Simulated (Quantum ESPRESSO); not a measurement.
# Bands by layer and vacuum level of monolayer T-MgBr2, strain +1 %, part 4 of 4

Wanted: the bands by layer, the work function or ionisation potential, and valence spectra of monolayer T-MgBr2, strain +1 %.

Quantum ESPRESSO 7.5; DFT, PBEsol, plane waves, ultrasoft GBRV pseudopotentials, scalar-relativistic.

So far, gap on the k-mesh (eV): step 2 (relaxation) 4.82.

**5. Bands by layer (continued)**

A(k,E), middle over k along the path and E. Zero: valence-band maximum.

Ten even steps from '_' (0.00 eV⁻¹) to '@' (0.80 eV⁻¹), each cell a mean:
```
@@@@%%**==..----::::....____..::::::....____________--%%@@@@
______::--++++====::..______....::::::----====--==++==..____
..........::..__....__________....::::::::::::::--::____....
++++++==--------..__....__....____::--..____________--++++++
________________..::__________..::..__::--==----====..______
____________________::::..::::________________..____________
____________________________________________________________
____________________________________________________________
____________________________________________________________
____________________________________________________________
____________________________________________________________
____________________________________________________________
____________________________________________________________
____________________________________________________________
::::........::::::----======----::::::::::::::::::::::::::::
......::::........::..______..::..::::::::::------::........
____....::::::::..______________....__............::::..____
--------::::..____________________..::..______________::----
----::::------========================----::::::::::::::----
____....________________________________..::::::::::::....__
____________________________________________________________
____________________________________________________________
```
Columns: k along the path (Å⁻¹) from 0 to 2.58; rows upwards: E (eV) from -4.73 to 8.30.

Peaks of A(k,E) at the labelled points: for each region the eleven nearest the zero at most, each over 6 % of that point's highest, and the highest may be left out; weight and spread sum the levels within three half widths or 0.3 eV, so near peaks share levels. Peaks of the spectral function, the first 40 of 61 rows:

| point | weight on | E (eV) | A (1/eV) | weight near the peak | rms spread of levels (eV) |
| --- | --- | --- | --- | --- | --- |
| K | total | -2.89 | 4.164 | 1 | 0 |
| K | total | -2.35 | 8.078 | 2 | 0 |
| K | total | -1.69 | 4.149 | 1 | 0 |
| K | total | -0.57 | 7.977 | 2 | 0 |
| K | total | 6.47 | 3.961 | 1 | 0 |
| K | total | 8.23 | 7.967 | 2 | 0 |
| K | top | -2.89 | 1.336 | 0.321 | 0 |
| K | top | -2.35 | 2.595 | 0.641 | 0 |
| K | top | -1.69 | 1.657 | 0.403 | 0 |
| K | top | -0.57 | 2.69 | 0.674 | 0 |
| K | top | 6.47 | 0.952 | 0.24 | 0 |
| K | top | 8.23 | 2.06 | 0.517 | 0 |
| K | middle | -2.89 | 0.522 | 0.125 | 0 |
| K | middle | -2.35 | 1.16 | 0.29 | 0 |
| K | middle | -0.57 | 0.819 | 0.206 | 0 |
| K | middle | 6.47 | 1.316 | 0.332 | 0 |
| K | middle | 8.23 | 2.441 | 0.613 | 0 |
| Γ | total | -2.81 | 3.999 | 1 | 0 |
| Γ | total | -0.35 | 10.66 | 3 | 0.035 |
| Γ | total | 0.01 | 8.442 | 2 | 0 |
| Γ | total | 4.81 | 3.963 | 1 | 0 |
| Γ | total | 5.93 | 3.987 | 1 | 0 |
| Γ | total | 7.17 | 6.01 | 2 | 0.047 |
| Γ | total | 8.17 | 4.106 | 1 | 0 |
| Γ | top | -2.81 | 1.046 | 0.261 | 0 |
| Γ | top | -0.35 | 3.863 | 1.065 | 0.034 |
| Γ | top | 0.01 | 3.328 | 0.793 | 0 |
| Γ | top | 4.81 | 1.237 | 0.312 | 0 |
| Γ | top | 5.93 | 1.357 | 0.342 | 0 |
| Γ | top | 7.21 | 1.695 | 0.52 | 0.044 |
| Γ | top | 8.17 | 0.925 | 0.225 | 0 |
| Γ | middle | -2.81 | 1.077 | 0.27 | 0 |
| Γ | middle | -0.37 | 0.766 | 0.227 | 0.036 |
| Γ | middle | 0.01 | 0.333 | 0.074 | 0 |
| Γ | middle | 4.81 | 0.516 | 0.131 | 0 |
| Γ | middle | 5.93 | 0.32 | 0.08 | 0 |
| Γ | middle | 7.21 | 0.151 | 0.042 | 0.04 |
| Γ | middle | 8.17 | 0.116 | 0.022 | 0 |
| M | total | -3.33 | 4.051 | 1 | 0 |
| M | total | -2.75 | 4.081 | 1 | 0 |

States with weight above 0.08 nearest the zero at K of the zone, within the window kept, -3.3 to 8.3 eV (levels that the program groups as degenerate share a row):

| E (eV) | weight, total | weight, top | weight, middle |
| --- | --- | --- | --- |
| -2.90 | 1.00 | 0.32 | 0.12 |
| -2.36 | 2.00 | 0.64 | 0.29 |
| -1.70 | 1.00 | 0.40 | 0.02 |
| -0.58 | 2.00 | 0.67 | 0.21 |
| 6.47 | 1.00 | 0.24 | 0.33 |
| 8.22 | 2.00 | 0.52 | 0.61 |

States with weight above 0.08 nearest the zero at Γ of the zone, within the window kept, -3.3 to 8.3 eV (levels that the program groups as degenerate share a row):

| E (eV) | weight, total | weight, top | weight, middle |
| --- | --- | --- | --- |
| -2.81 | 1.00 | 0.26 | 0.27 |
| -0.42 | 1.00 | 0.32 | 0.10 |
| -0.34 | 2.00 | 0.75 | 0.13 |
| 0.00 | 2.00 | 0.79 | 0.07 |
| 4.82 | 1.00 | 0.31 | 0.13 |
| 5.94 | 1.00 | 0.34 | 0.08 |
| 7.12 | 1.00 | 0.18 | 0.01 |
| 7.21 | 1.00 | 0.34 | 0.03 |
| 8.16 | 1.00 | 0.23 | 0.02 |

States with weight above 0.08 nearest the zero at M of the zone, within the window kept, -3.3 to 8.3 eV (levels that the program groups as degenerate share a row):

| E (eV) | weight, total | weight, top | weight, middle |
| --- | --- | --- | --- |
| -3.34 | 1.00 | 0.32 | 0.14 |
| -2.75 | 1.00 | 0.34 | 0.12 |
| -1.14 | 1.00 | 0.32 | 0.14 |
| -1.12 | 1.00 | 0.35 | 0.09 |
| -0.53 | 1.00 | 0.31 | 0.13 |
| -0.40 | 1.00 | 0.41 | 0.02 |
| 5.45 | 1.00 | 0.26 | 0.24 |
| 6.77 | 1.00 | 0.31 | 0.15 |
| 7.36 | 1.00 | 0.29 | 0.23 |

**6. Outcome**

| Quantity | Value |
| --- | --- |
| ionisation potential | 7.41 eV |
| electron affinity (Kohn–Sham) | 2.60 eV |

The valence top of monolayer T-MgBr2, strain +1 % lies 7.41 eV below the vacuum and the lowest empty level 2.60 eV. The gap on the path is direct at Γ. The strain counts from the parent's lattice, not from this functional's own. The affinity uses the Kohn–Sham gap, which is too small, so the true affinity is lower and the true ionisation potential usually higher.

Wall times in the study that this comes from, which may hold more runs than are used here (MgBr2, 3 atoms, cutoff 544.2 eV), on shared hosts:

| program | run | level | k-mesh | hardware | wall time |
| --- | --- | --- | --- | --- | --- |
| Quantum ESPRESSO's pw.x | relaxation of atoms | PBEsol+D3(BJ) | 6×6×1 | 4 MPI ranks of Intel Xeon at 2.70GHz | 1.7 min |
| Quantum ESPRESSO's pw.x | SCF | PBEsol | 12×12×1 | 4 MPI ranks of Intel Xeon at 2.70GHz | 42 s |
| Quantum ESPRESSO's pp.x and average.x | post-processing | PBEsol | 12×12×1 | 1 thread of Intel Xeon at 2.70GHz | 4.3 s |
| Quantum ESPRESSO's pw.x | bands at fixed density | PBEsol | – | 4 MPI ranks of Intel Xeon at 2.70GHz | 69 s |

Each time is that of one step. Some steps read the files of earlier runs, which need not all be listed here.

[Logs are printed without paths, hosts, clocks, repeated set-up lines and the standing remarks that a program may print on its own settings, such as how far it seeks lower states.]

[Hosts, paths, dates, database ids (printed as entryN), source tags and the programs' standing remarks are cut or masked in the printed files.]

[Maps of the electrostatic potential energy from the unnamed code leave out the sawtooth potential of an applied field or a dipole correction, so their vacuum need not be flat; work functions include it.]
